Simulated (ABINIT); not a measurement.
# Converging GW for AgCl (Pm-3m) in ABINIT, part 2 of 2

Aim: raise bands and screening cutoff together for AgCl (Pm-3m) and follow gap.

ABINIT 10.8.3; LDA and many-body steps on it, plane waves. Known limits of the many-body steps: not at the basis limit; d shell near the gap, gap tends to lie low; no spin-orbit coupling; coarse k mesh.

So far. Step 3 (Screening, 4×4×4 mesh, 28 bands, screening to 76.2 eV): Local fields lower ε∞ by 4 %. On a Γ-centred mesh this coarse the value itself is usually too large, while a short band sum pulls it down. Step 4 (28 bands, 76.2 eV): The gap on the mesh goes from 0.27 eV to 1.91 eV, a correction of +1.63 eV.

### Step 6. 62 bands, 141.5 eV

This step: G0W0 on LDA, plane waves, norm-conserving pseudopotentials.

Input file run.abi:

```
acell 3*1.0 Angstrom
rprim 
  3.433973000000 0.000000000000 0.000000000000
  0.000000000000 3.433973000000 0.000000000000
  0.000000000000 0.000000000000 3.433973000000
ntypat 2
znucl 47 17
natom 2
typat 1 2
xred 
  0.000000000000 0.000000000000 0.000000000000
  0.500000000000 0.500000000000 0.500000000000
pp_dirpath "pseudos"
pseudos "Ag.upf, Cl.upf"
ecut 39
ngkpt 4 4 4
nshiftk 1
shiftk 0 0 0
kptopt 1
chksymbreak 0
istwfk *1
occopt 1
irdwfk 1
optdriver 4
nband 62
gwcalctyp 0
ecutsigx 39
symsigma 1
nkptgw 2
kptgw 
  0.5000000000 0.0000000000 0.0000000000
  0.0000000000 0.0000000000 0.0000000000
bdgw 
  12 15
  11 16
ecuteps 5.2
irdscr 1
ppmodel 1
indata_prefix "in"
outdata_prefix "out"
tmpdata_prefix "tmp"
```

Started as:

```bash
$ OMP_NUM_THREADS=1 mpirun -n 4 abinit run.abi > log
```

Log:

```text
.Version 10.8.3 of ABINIT. v10.8.2 released Aug 2026.

 Symmetries : space group Pm -3 m (#221); Bravais cP (primitive cubic)
[... echo of the input left out ...]
== DATASET  1 ==================================================================
-   mpi_nproc: 4, omp_nthreads: 1 (-1 if OMP is not activated)

--- !DatasetInfo
iteration_state: {dtset: 1, }
dimensions: {natom: 2, nkpt: 10, mband: 62, nsppol: 1, nspinor: 1, nspden: 1, mpw: 3197, }
cutoff_energies: {ecut:  39.0, pawecutdg:  -1.0, }
electrons: {nelect:   2.60000000E+01, charge:   0.00000000E+00, occopt:   1.00000000E+00, tsmear:   1.00000000E-02, }

 SIGMA: Calculation of the GW corrections

 Based on a program developped by R.W. Godby, V. Olevano, G. Onida, and L. Reining.
 Incorporated in ABINIT by V. Olevano, G.-M. Rignanese, and M. Torrent.
.Using double precision arithmetic ; gwpc =  8

[... cell and pseudopotentials left out ...]
--------------------------------------------------------------------------------

 ==== K-mesh for the wavefunctions ====
 Number of points in the irreducible wedge :    10
[... list of points left out ...]
 Together with 48 symmetry operations and time-reversal symmetry
 yields    64 points in the full Brillouin Zone.

 ==== Q-mesh for screening function ====
 Number of points in the irreducible wedge :    10
[... list of points left out ...]
 Together with 48 symmetry operations and time-reversal symmetry
 yields    64 points in the full Brillouin Zone.

 vcoul_init : cutoff-mode = AUXILIARY_FUNCTION
 q-points for optical limit:   1
     1)      0.000010    0.000020    0.000030
 setmesh: FFT mesh size selected  =    40x   40x   40
          total number of points  =        64000

 Number of electrons calculated from density =   26.0000; Expected =   26.0000
[...]
number of omega for Sigma on real axis              0
 max omega for Sigma on real axis  [eV]           0.00
 zcut for avoiding poles [eV]                     0.10

 EPSILON^-1 parameters (SCR file):
 dimension of the eps^-1 matrix on file            171
 dimension of the eps^-1 matrix used               171
 number of plane-waves for wavefunctions          3191
 number of bands                                    62
 number of q-points in IBZ                          10
 number of frequencies                               2
 number of real frequencies                          1
 number of imag frequencies                          1

 matrix elements of self-energy operator (all in [eV])

 Perturbative Calculation

--- !SelfEnergy_ee
iteration_state: {dtset: 1, }
kpoint     : [   0.500,    0.000,    0.000, ]
spin       : 1
KS_gap     :    4.617
QP_gap     :    5.981
Delta_QP_KS:    1.364
data: !SigmaeeData |
     Band     E0 <VxcDFT>   SigX SigC(E0)      Z dSigC/dE  Sig(E)    E-E0       E
       12   4.514 -18.976 -23.695   3.866   0.787  -0.271 -19.647  -0.671   3.844
       13   4.514 -18.976 -23.695   3.866   0.787  -0.271 -19.647  -0.671   3.844
       14   9.131 -10.713  -5.763  -4.107   0.822  -0.216 -10.019   0.694   9.824
[...]
--- !SelfEnergy_ee
iteration_state: {dtset: 1, }
kpoint     : [   0.000,    0.000,    0.000, ]
spin       : 1
KS_gap     :    1.787
QP_gap     :    3.291
Delta_QP_KS:    1.504
data: !SigmaeeData |
     Band     E0 <VxcDFT>   SigX SigC(E0)      Z dSigC/dE  Sig(E)    E-E0       E
[...]
15  13.687 -12.371  -7.117  -4.190   0.817  -0.224 -11.502   0.869  14.556
       16  13.687 -12.371  -7.117  -4.190   0.817  -0.224 -11.502   0.869  14.556

== END DATASET(S) ==============================================================
================================================================================

 -outvars: echo values of variables after computation  --------
           etotal      0.0000000000E+00
            nband          62
             nkpt          10
          spgroup         221
 [... the other variables as echoed above ...]

 Calculation completed.
```

This step gave:

| Property | Result |
| --- | --- |
| G0W0 gap on the points computed | 1.704 eV |
| starting gap on the mesh | 0.2732 eV |
| k of the valence top | 0.5, 0, 0 |
| k of the conduction bottom | 0, 0, 0 |
| Z at the valence top | 0.787 |
| Z at the conduction bottom | 0.819 |
| least direct G0W0 gap on the computed points | 3.291 eV |

Against G0W0 in ABINIT (4×4×4 mesh, 28 bands, screening to 76.2 eV, Godby-Needs plasmon pole), the gap moves by −0.203 eV.

### Step 7. Screening, 4×4×4 mesh, 133 bands, screening to 217.7 eV

This step: RPA screening on LDA, plane waves, norm-conserving pseudopotentials.

run.abi: that of step 6 with these lines changed.

```diff
@@ -23,17 +23,8 @@
 irdwfk 1
-optdriver 4
-nband 62
-gwcalctyp 0
-ecutsigx 39
-symsigma 1
-nkptgw 2
-kptgw 
-  0.5000000000 0.0000000000 0.0000000000
-  0.0000000000 0.0000000000 0.0000000000
-bdgw 
-  12 15
-  11 16
-ecuteps 5.2
-irdscr 1
-ppmodel 1
+optdriver 3
+nband 133
+ecuteps 8
+inclvkb 2
+awtr 1
+symchi 1
 indata_prefix "in"
```

Log:

```text
.Version 10.8.3 of ABINIT. v10.8.2 released Aug 2026.

 Symmetries : space group Pm -3 m (#221); Bravais cP (primitive cubic)
[... echo of the input left out ...]
== DATASET  1 ==================================================================
-   mpi_nproc: 4, omp_nthreads: 1 (-1 if OMP is not activated)

--- !DatasetInfo
iteration_state: {dtset: 1, }
dimensions: {natom: 2, nkpt: 10, mband: 133, nsppol: 1, nspinor: 1, nspden: 1, mpw: 3197, }
cutoff_energies: {ecut:  39.0, pawecutdg:  -1.0, }
[...]
--------------------------------------------------------------------------------
[... chi0 elements left out ...]
 For q-point:  0.000010 0.000020 0.000030
  dielectric constant =   8.3392
  dielectric constant without local fields =   8.8234

  Average fulfillment of the sum rule on Im[epsilon] for q-point    1 :     73.27  [%]
[... wings left out ...]
  q-point number  2        q = ( 0.250000, 0.000000, 0.000000) [r.l.u.]
--------------------------------------------------------------------------------
[... chi0 elements left out ...]
  Average fulfillment of the sum rule on Im[epsilon] for q-point    2 :     84.31  [%]

 [... 8 further q-points ...]
```

This step gave:

```
ε∞ with local fields, on this mesh, along the program's q direction : 8.339
the same without local fields                                       : 8.823
plasma frequency                                                    : 29.75 eV
plane waves in the screening matrix                                 : 305
```

### Step 8. 133 bands, 217.7 eV

This step: G0W0 on LDA, plane waves, norm-conserving pseudopotentials.

run.abi: that of step 7 with these lines changed.

```diff
@@ -23,8 +23,17 @@
 irdwfk 1
-optdriver 3
+optdriver 4
 nband 133
+gwcalctyp 0
+ecutsigx 39
+symsigma 1
+nkptgw 2
+kptgw 
+  0.5000000000 0.0000000000 0.0000000000
+  0.0000000000 0.0000000000 0.0000000000
+bdgw 
+  12 15
+  11 16
 ecuteps 8
-inclvkb 2
-awtr 1
-symchi 1
+irdscr 1
+ppmodel 1
 indata_prefix "in"
```

Log:

```text
.Version 10.8.3 of ABINIT. v10.8.2 released Aug 2026.

 Symmetries : space group Pm -3 m (#221); Bravais cP (primitive cubic)
[... echo of the input left out ...]
== DATASET  1 ==================================================================
-   mpi_nproc: 4, omp_nthreads: 1 (-1 if OMP is not activated)

--- !DatasetInfo
iteration_state: {dtset: 1, }
dimensions: {natom: 2, nkpt: 10, mband: 133, nsppol: 1, nspinor: 1, nspden: 1, mpw: 3197, }
cutoff_energies: {ecut:  39.0, pawecutdg:  -1.0, }
[...]
Band     E0 <VxcDFT>   SigX SigC(E0)      Z dSigC/dE  Sig(E)    E-E0       E
[...]
15  13.687 -12.371  -7.117  -4.476   0.820  -0.220 -11.733   0.637  14.325
       16  13.687 -12.371  -7.117  -4.476   0.820  -0.220 -11.733   0.637  14.325

== END DATASET(S) ==============================================================
================================================================================

 -outvars: echo values of variables after computation  --------
           etotal      0.0000000000E+00
            nband         133
             nkpt          10
          spgroup         221
 [... the other variables as echoed above ...]

 Calculation completed.
```

This step gave:

```yaml
g0w0_gap_on_the_points_computed: 1.794 eV
starting_gap_on_the_mesh: 0.2732 eV
k_of_the_valence_top: 0.5, 0, 0
k_of_the_conduction_bottom: 0, 0, 0
least_direct_g0w0_gap_on_the_computed_points: 3.384 eV
```

Against G0W0 in ABINIT (4×4×4 mesh, 62 bands, screening to 141.5 eV, Godby-Needs plasmon pole), the gap moves by +0.090 eV.

### Step 9. The runs together

```tsv
run	mesh	bands	screening cutoff (eV)	DFT gap (eV)	gap on the mesh (eV)	direct (eV)	ε∞ used
28 bands, 76.2 eV	4×4×4	28	76.2	0.273	1.907	3.377	8.28
62 bands, 141.5 eV	4×4×4	62	141.5	0.273	1.704	3.291	8.35
133 bands, 217.7 eV	4×4×4	133	217.7	0.273	1.794	3.384	8.34
```

### Step 10. Outcome

| Item | Value |
| --- | --- |
| 28 bands, 76.2 eV | 1.907 eV |
| 62 bands, 141.5 eV | 1.704 eV |
| 133 bands, 217.7 eV | 1.794 eV |
| known limits | not at the basis limit; d shell near the gap, gap tends to lie low; no spin-orbit coupling; coarse k mesh |

In words: From the first rung to the last the gap moves by −0.11 eV. The gap turns back along the series, so no limit is drawn from it. In the G0W0 runs levels were corrected at 2 k points alone, so a gap called «on the mesh» is the least over those, and an edge elsewhere would be missed. The 4×4×4 mesh is coarse for this cell, which bears on the long-range parts of exchange and screening. A d shell, filled or nearly so, lies near the gap. One-shot GW converges very slowly in bands there, not always from below, and on a semilocal start the gap tends to come out low; starts rich in exact exchange can overshoot instead. The many-body steps are scalar-relativistic: spin-orbit coupling is not in them.

[Paths, hosts, dates, memory and timing lines, banners, echoed tables and standing remarks are left out of the program output.]

[Logs are printed without paths, hosts, clocks, repeated set-up lines and the standing remarks that a program may print on its own settings, such as how far it seeks lower states.]

[Runs of the session that timed out or met a known fault of the program may be left out.]

[Hosts, paths, dates, database ids (printed as entryN), source tags and the programs' standing remarks are cut or masked in the printed files.]

[G0W0 gaps are taken among the corrected bands and points alone; a level outside them can change the order at an edge.]

[Where the unnamed code stands beside ABINIT at settings called matched, ABINIT's density can come from a denser mesh and the files from another edition; pairs whose starting gaps differed by over 0.03 eV were left out, so agreement reads better than it is.]
